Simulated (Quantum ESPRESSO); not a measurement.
# Dielectric function and optical constants of K2S, part 2 of 3

Wanted: where K2S starts to absorb, how strongly, and its refractive index.

Quantum ESPRESSO 7.5; DFT, PBE, plane waves with norm-conserving potentials (PseudoDojo), scalar-relativistic, independent-particle optical response without local fields and without the non-local commutator.

So far. Step 2 (Ground state): There is a gap, 2.41 eV on this mesh (points off the mesh can give less), so no carriers' term is needed.

**3. Ground state with the final occupations**

Level of this step: DFT, PBE, plane waves with norm-conserving potentials (PseudoDojo), scalar-relativistic, ground state (Quantum ESPRESSO).

The ground state once more, with the occupations that the first run showed to fit.

Contents of scf.in:

```
&control
  calculation = 'scf'
  prefix = 'x'
  outdir = './tmp'
  pseudo_dir = './'
  verbosity = 'high'
/
&system
  ibrav = 0
  nat = 3
  ntyp = 2
  ecutwfc = 70
  occupations = 'fixed'
/
&electrons
  conv_thr = 1e-09
  electron_maxstep = 100
/
ATOMIC_SPECIES
  K 1.0 K.upf
  S 1.0 S.upf
CELL_PARAMETERS angstrom
  0.000000000000 3.695500000000 3.695500000000
  3.695500000000 0.000000000000 3.695500000000
  3.695500000000 3.695500000000 0.000000000000
ATOMIC_POSITIONS crystal
  K 0.750000000000 0.750000000000 0.750000000000
  K 0.250000000000 0.250000000000 0.250000000000
  S 0.000000000000 0.000000000000 0.000000000000
K_POINTS automatic
  5 5 5 0 0 0
```

Launch:

```
> mpirun -n 4 pw.x -nk 4 -in scf.in
```

What it wrote:

```text
[banner, memory and clock lines left out]

     using ibrav=0 with symmetry is DISCOURAGED, use correct ibrav instead

     G-vector sticks info

     bravais-lattice index     =            0
     lattice parameter (alat)  =       9.8761  a.u.
     unit-cell volume          =     681.1554 (a.u.)^3
     number of atoms/cell      =            3
     number of atomic types    =            2
     number of electrons       =        24.00
     number of Kohn-Sham states=           12
     kinetic-energy cutoff     =      70.0000  Ry
     charge density cutoff     =     280.0000  Ry
     scf convergence threshold =      1.0E-09
     mixing beta               =       0.7000
     number of iterations used =            8  plain     mixing
     Exchange-correlation= PBE
                           (   1   4   3   4   0   0   0)

     celldm(1)=   9.876136  celldm(2)=   0.000000  celldm(3)=   0.000000
     celldm(4)=   0.000000  celldm(5)=   0.000000  celldm(6)=   0.000000

     crystal axes: (cart. coord. in units of alat)
               a(1) = (   0.000000   0.707107   0.707107 )
               a(2) = (   0.707107   0.000000   0.707107 )
               a(3) = (   0.707107   0.707107   0.000000 )

     reciprocal axes: (cart. coord. in units 2 pi/alat)
               b(1) = ( -0.707107  0.707107  0.707107 )
               b(2) = (  0.707107 -0.707107  0.707107 )
               b(3) = (  0.707107  0.707107 -0.707107 )

     ./K.upf
     Pseudo is Norm-conserving + core correction, Zval =  9.0
     Generated using ONCVPSP code by D. R. Hamann
     Using radial grid of 2222 points,  6 beta functions with:
                l(1) =   0
                l(2) =   0
                l(3) =   1
                l(4) =   1
                l(5) =   2
                l(6) =   2

     ./S.upf
     Pseudo is Norm-conserving + core correction, Zval =  6.0
     Generated using ONCVPSP code by D. R. Hamann
     Using radial grid of 1146 points,  6 beta functions with:
                l(1) =   0
                l(2) =   0
                l(3) =   1
                l(4) =   1
                l(5) =   2
                l(6) =   2

     atomic species   valence    mass     pseudopotential
     K                 9.00     1.00000     K ( 1.00)
     S                 6.00     1.00000     S ( 1.00)

     48 Sym. Ops., with inversion, found

                                    s                        frac. trans.

     [... symmetry matrices left out ...]
   Cartesian axes

     site n.     atom                  positions (alat units)
         1        K      tau(   1) = (   1.0606602   1.0606602   1.0606602  )
         2        K      tau(   2) = (   0.3535534   0.3535534   0.3535534  )
         3        S      tau(   3) = (   0.0000000   0.0000000   0.0000000  )

   Crystallographic axes

     site n.     atom                  positions (cryst. coord.)
         1        K      tau(   1) = (  0.7500000  0.7500000  0.7500000  )
         2        K      tau(   2) = (  0.2500000  0.2500000  0.2500000  )
         3        S      tau(   3) = (  0.0000000  0.0000000  0.0000000  )

     number of k points=    10
                       cart. coord. in units 2pi/alat
        k(    1) = (   0.0000000   0.0000000   0.0000000), wk =   0.0160000
        k(    2) = (   0.1414214   0.1414214  -0.1414214), wk =   0.1280000
        k(    3) = (   0.2828427   0.2828427  -0.2828427), wk =   0.1280000
        k(    4) = (   0.2828427  -0.0000000   0.0000000), wk =   0.0960000
        k(    5) = (   0.4242641   0.1414214  -0.1414214), wk =   0.3840000
        k(    6) = (  -0.1414214  -0.4242641   0.4242641), wk =   0.3840000
        k(    7) = (   0.0000000  -0.2828427   0.2828427), wk =   0.1920000
        k(    8) = (   0.5656854  -0.0000000   0.0000000), wk =   0.0960000
        k(    9) = (   0.0000000  -0.5656854   0.5656854), wk =   0.1920000
        k(   10) = (  -0.1414214  -0.4242641   0.7071068), wk =   0.3840000

                       cryst. coord.
        k(    1) = (   0.0000000   0.0000000   0.0000000), wk =   0.0160000
        k(    2) = (  -0.0000000  -0.0000000   0.2000000), wk =   0.1280000
        k(    3) = (  -0.0000000  -0.0000000   0.4000000), wk =   0.1280000
        k(    4) = (  -0.0000000   0.2000000   0.2000000), wk =   0.0960000
        k(    5) = (  -0.0000000   0.2000000   0.4000000), wk =   0.3840000
        k(    6) = (   0.0000000   0.2000000  -0.4000000), wk =   0.3840000
        k(    7) = (   0.0000000   0.2000000  -0.2000000), wk =   0.1920000
        k(    8) = (  -0.0000000   0.4000000   0.4000000), wk =   0.0960000
        k(    9) = (   0.0000000   0.4000000  -0.4000000), wk =   0.1920000
        k(   10) = (   0.2000000   0.4000000  -0.4000000), wk =   0.3840000

     Dense  grid:    53977 G-vectors     FFT dimensions: (  54,  54,  54)

     Initial potential from superposition of free atoms

     starting charge      23.9615, renormalised to      24.0000
     Starting wfcs are   14 randomized atomic wfcs

     Self-consistent Calculation

     iteration #  1     ecut=    70.00 Ry     beta= 0.70
     Davidson diagonalization with overlap

            71 MiB given to the printing process from OS
            40 MiB allocation reported by mallinfo(arena+hblkhd)
------------------
     ethr =  1.00E-02,  avg # of iterations =  1.2

     total energy              =    -142.34662702 Ry
     estimated scf accuracy    <       0.38154768 Ry

     iteration #  2     ecut=    70.00 Ry     beta= 0.70
     Davidson diagonalization with overlap

            90 MiB given to the printing process from OS
            56 MiB allocation reported by mallinfo(arena+hblkhd)
------------------
     ethr =  1.59E-03,  avg # of iterations =  4.5

     total energy              =    -142.45304304 Ry
     estimated scf accuracy    <       0.37650522 Ry

     iteration #  3     ecut=    70.00 Ry     beta= 0.70
     Davidson diagonalization with overlap

            91 MiB given to the printing process from OS
            57 MiB allocation reported by mallinfo(arena+hblkhd)
------------------
     ethr =  1.57E-03,  avg # of iterations =  2.0

     total energy              =    -142.52744511 Ry
     estimated scf accuracy    <       0.00290259 Ry

     iteration #  4     ecut=    70.00 Ry     beta= 0.70
     Davidson diagonalization with overlap

            93 MiB given to the printing process from OS
            59 MiB allocation reported by mallinfo(arena+hblkhd)
------------------
     ethr =  1.21E-05,  avg # of iterations =  4.9

     total energy              =    -142.52976156 Ry
     estimated scf accuracy    <       0.00462254 Ry

     iteration #  5     ecut=    70.00 Ry     beta= 0.70
     Davidson diagonalization with overlap

            94 MiB given to the printing process from OS
            61 MiB allocation reported by mallinfo(arena+hblkhd)
------------------
     ethr =  1.21E-05,  avg # of iterations =  2.0

     total energy              =    -142.53004586 Ry
     estimated scf accuracy    <       0.00041409 Ry

     iteration #  6     ecut=    70.00 Ry     beta= 0.70
     Davidson diagonalization with overlap

            96 MiB given to the printing process from OS
            62 MiB allocation reported by mallinfo(arena+hblkhd)
------------------
     ethr =  1.73E-06,  avg # of iterations =  4.2

     total energy              =    -142.53020572 Ry
     estimated scf accuracy    <       0.00005597 Ry

     iteration #  7     ecut=    70.00 Ry     beta= 0.70
     Davidson diagonalization with overlap

            98 MiB given to the printing process from OS
            64 MiB allocation reported by mallinfo(arena+hblkhd)
------------------
     ethr =  2.33E-07,  avg # of iterations =  2.6

     total energy              =    -142.53021730 Ry
     estimated scf accuracy    <       0.00000272 Ry

     iteration #  8     ecut=    70.00 Ry     beta= 0.70
     Davidson diagonalization with overlap

            99 MiB given to the printing process from OS
            66 MiB allocation reported by mallinfo(arena+hblkhd)
------------------
     ethr =  1.13E-08,  avg # of iterations =  5.0

     total energy              =    -142.53021894 Ry
     estimated scf accuracy    <       0.00000013 Ry

     iteration #  9     ecut=    70.00 Ry     beta= 0.70
     Davidson diagonalization with overlap

           101 MiB given to the printing process from OS
            67 MiB allocation reported by mallinfo(arena+hblkhd)
------------------
     ethr =  5.32E-10,  avg # of iterations =  4.8

     total energy              =    -142.53021904 Ry
     estimated scf accuracy    <       0.00000011 Ry

     iteration # 10     ecut=    70.00 Ry     beta= 0.70
     Davidson diagonalization with overlap

           103 MiB given to the printing process from OS
            69 MiB allocation reported by mallinfo(arena+hblkhd)
------------------
     ethr =  4.71E-10,  avg # of iterations =  2.0

     total energy              =    -142.53021906 Ry
     estimated scf accuracy    <          1.4E-09 Ry

     iteration # 11     ecut=    70.00 Ry     beta= 0.70
     Davidson diagonalization with overlap

           103 MiB given to the printing process from OS
            69 MiB allocation reported by mallinfo(arena+hblkhd)
------------------
     ethr =  5.76E-12,  avg # of iterations =  5.6

     End of self-consistent calculation

          k = 0.0000 0.0000 0.0000 (  6735 PWs)   bands (ev):

   -26.4973 -26.4133 -10.0924 -10.0924 -10.0924  -9.8515  -9.8515  -9.8515
    -6.9050   2.5121   2.5121   2.5121

     occupation numbers
     1.0000   1.0000   1.0000   1.0000   1.0000   1.0000   1.0000   1.0000
     1.0000   1.0000   1.0000   1.0000

          k = 0.1414 0.1414-0.1414 (  6717 PWs)   bands (ev):

   -26.4889 -26.4210 -10.0845 -10.0724 -10.0724  -9.9107  -9.8773  -9.8773
    -6.8311   2.2896   2.5574   2.5574

     occupation numbers
     1.0000   1.0000   1.0000   1.0000   1.0000   1.0000   1.0000   1.0000
     1.0000   1.0000   1.0000   1.0000

          k = 0.2828 0.2828-0.2828 (  6724 PWs)   bands (ev):

   -26.4674 -26.4414 -10.0813 -10.0170 -10.0170  -9.9904  -9.9420  -9.9420
    -6.7206   2.1113   2.6312   2.6312

     occupation numbers
     1.0000   1.0000   1.0000   1.0000   1.0000   1.0000   1.0000   1.0000
     1.0000   1.0000   1.0000   1.0000

          k = 0.2828-0.0000 0.0000 (  6739 PWs)   bands (ev):

   -26.4872 -26.4225 -10.1143 -10.1143 -10.0164  -9.9878  -9.8385  -9.8385
    -6.8097   2.2085   2.5848   2.5848

     occupation numbers
     1.0000   1.0000   1.0000   1.0000   1.0000   1.0000   1.0000   1.0000
     1.0000   1.0000   1.0000   1.0000

     [... further k points left out ...]

     highest occupied level (ev):     2.7038

!    total energy              =    -142.53021906 Ry
     estimated scf accuracy    <          6.0E-10 Ry

     The total energy is the sum of the following terms:
     one-electron contribution =     -54.22284774 Ry
     hartree contribution      =      33.80834059 Ry
     xc contribution           =     -32.07771749 Ry
     ewald contribution        =     -90.03799442 Ry

     convergence has been achieved in  11 iterations

     XML data file, charge density, pseudopotentials, collected wavefunctions

                                        0.00s GPU  (     152 calls)
```

It took 6.9 s on 4 MPI ranks of Arm Neoverse V2, shared host; peak memory 0.1 GiB; 27 s of CPU time.

**4. Bands on the whole mesh, 8×8×8**

At the fixed density, many empty bands are solved on the mesh of the response, since the spectrum sums over them.

This step: DFT, PBE, plane waves with norm-conserving potentials (PseudoDojo), scalar-relativistic, bands at fixed density (Quantum ESPRESSO 7.5).

nscf.in, as its differences from scf.in of step 3:

```diff
@@ -1,3 +1,3 @@
 &control
-  calculation = 'scf'
+  calculation = 'nscf'
   prefix = 'x'
@@ -5,3 +5,2 @@
   pseudo_dir = './'
-  verbosity = 'high'
 /
@@ -13,2 +12,5 @@
   occupations = 'fixed'
+  nbnd = 50
+  nosym = .true.
+  noinv = .true.
 /
@@ -17,2 +19,3 @@
   electron_maxstep = 100
+  diago_full_acc = .true.
 /
@@ -30,2 +33,2 @@
 K_POINTS automatic
-  5 5 5 0 0 0
+  8 8 8 0 0 0
```

Launch:

```
> mpirun -n 4 pw.x -nk 4 -in nscf.in
```

What it wrote:

```text
[banner, memory and clock lines left out]

     Atomic positions and unit cell read from directory:

     G-vector sticks info

     bravais-lattice index     =            0
     lattice parameter (alat)  =       9.8761  a.u.
     unit-cell volume          =     681.1554 (a.u.)^3
     number of atoms/cell      =            3
     number of atomic types    =            2
     number of electrons       =        24.00
     number of Kohn-Sham states=           50
     kinetic-energy cutoff     =      70.0000  Ry
     charge density cutoff     =     280.0000  Ry
     Exchange-correlation= PBE
                           (   1   4   3   4   0   0   0)

     celldm(1)=   9.876136  celldm(2)=   0.000000  celldm(3)=   0.000000
     celldm(4)=   0.000000  celldm(5)=   0.000000  celldm(6)=   0.000000

     crystal axes: (cart. coord. in units of alat)
               a(1) = (   0.000000   0.707107   0.707107 )
               a(2) = (   0.707107   0.000000   0.707107 )
               a(3) = (   0.707107   0.707107   0.000000 )

     reciprocal axes: (cart. coord. in units 2 pi/alat)
               b(1) = ( -0.707107  0.707107  0.707107 )
               b(2) = (  0.707107 -0.707107  0.707107 )
               b(3) = (  0.707107  0.707107 -0.707107 )

     ./K.upf
     Pseudo is Norm-conserving + core correction, Zval =  9.0
     Generated using ONCVPSP code by D. R. Hamann
     Using radial grid of 2222 points,  6 beta functions with:
                l(1) =   0
                l(2) =   0
                l(3) =   1
                l(4) =   1
                l(5) =   2
                l(6) =   2

     ./S.upf
     Pseudo is Norm-conserving + core correction, Zval =  6.0
     Generated using ONCVPSP code by D. R. Hamann
     Using radial grid of 1146 points,  6 beta functions with:
                l(1) =   0
                l(2) =   0
                l(3) =   1
                l(4) =   1
                l(5) =   2
                l(6) =   2

     atomic species   valence    mass     pseudopotential
     K                 9.00     1.00000     K ( 1.00)
     S                 6.00     1.00000     S ( 1.00)

     No symmetry found

   Cartesian axes

     site n.     atom                  positions (alat units)
         1        K      tau(   1) = (   1.0606602   1.0606602   1.0606602  )
         2        K      tau(   2) = (   0.3535534   0.3535534   0.3535534  )
         3        S      tau(   3) = (   0.0000000   0.0000000   0.0000000  )

     number of k points=   512

     Number of k-points >= 100: set verbosity='high' to print them.

     Dense  grid:    53977 G-vectors     FFT dimensions: (  54,  54,  54)

     The potential is recalculated from file :

     Starting wfcs are   14 randomized atomic wfcs +   36 random wfcs

     Band Structure Calculation
     Davidson diagonalization with overlap

     ethr =  4.17E-12,  avg # of iterations = 51.7

     End of band structure calculation

     Number of k-points >= 100: set verbosity='high' to print the bands.

     highest occupied, lowest unoccupied level (ev):     2.7134    5.1088

     XML data file, pseudopotentials, collected wavefunctions

                                        0.00s GPU  (    7201 calls)

[... left out ...]
ulation
     Davidson diagonalization with overlap

     ethr =  4.17E-12,  avg # of iterations = 51.7

     End of band structure calculation

     Number of k-points >= 100: set verbosity='high' to print the bands.

     highest occupied, lowest unoccupied level (ev):     2.7134    5.1088

     XML data file, pseudopotentials, collected wavefunctions

                                        0.00s GPU  (    7201 calls)
```

Elapsed: 13 min, on 4 MPI ranks; peak memory 0.09 GiB.

(Part 2 of 3 ends here.)

[Machine, clock, banner and «Message from routine» lines are left out of the logs.]

[Logs are printed without paths, hosts, clocks, repeated set-up lines and the standing remarks that a program may print on its own settings, such as how far it seeks lower states.]

[Hosts, paths, dates, database ids (printed as entryN), source tags and the programs' standing remarks are cut or masked in the printed files.]
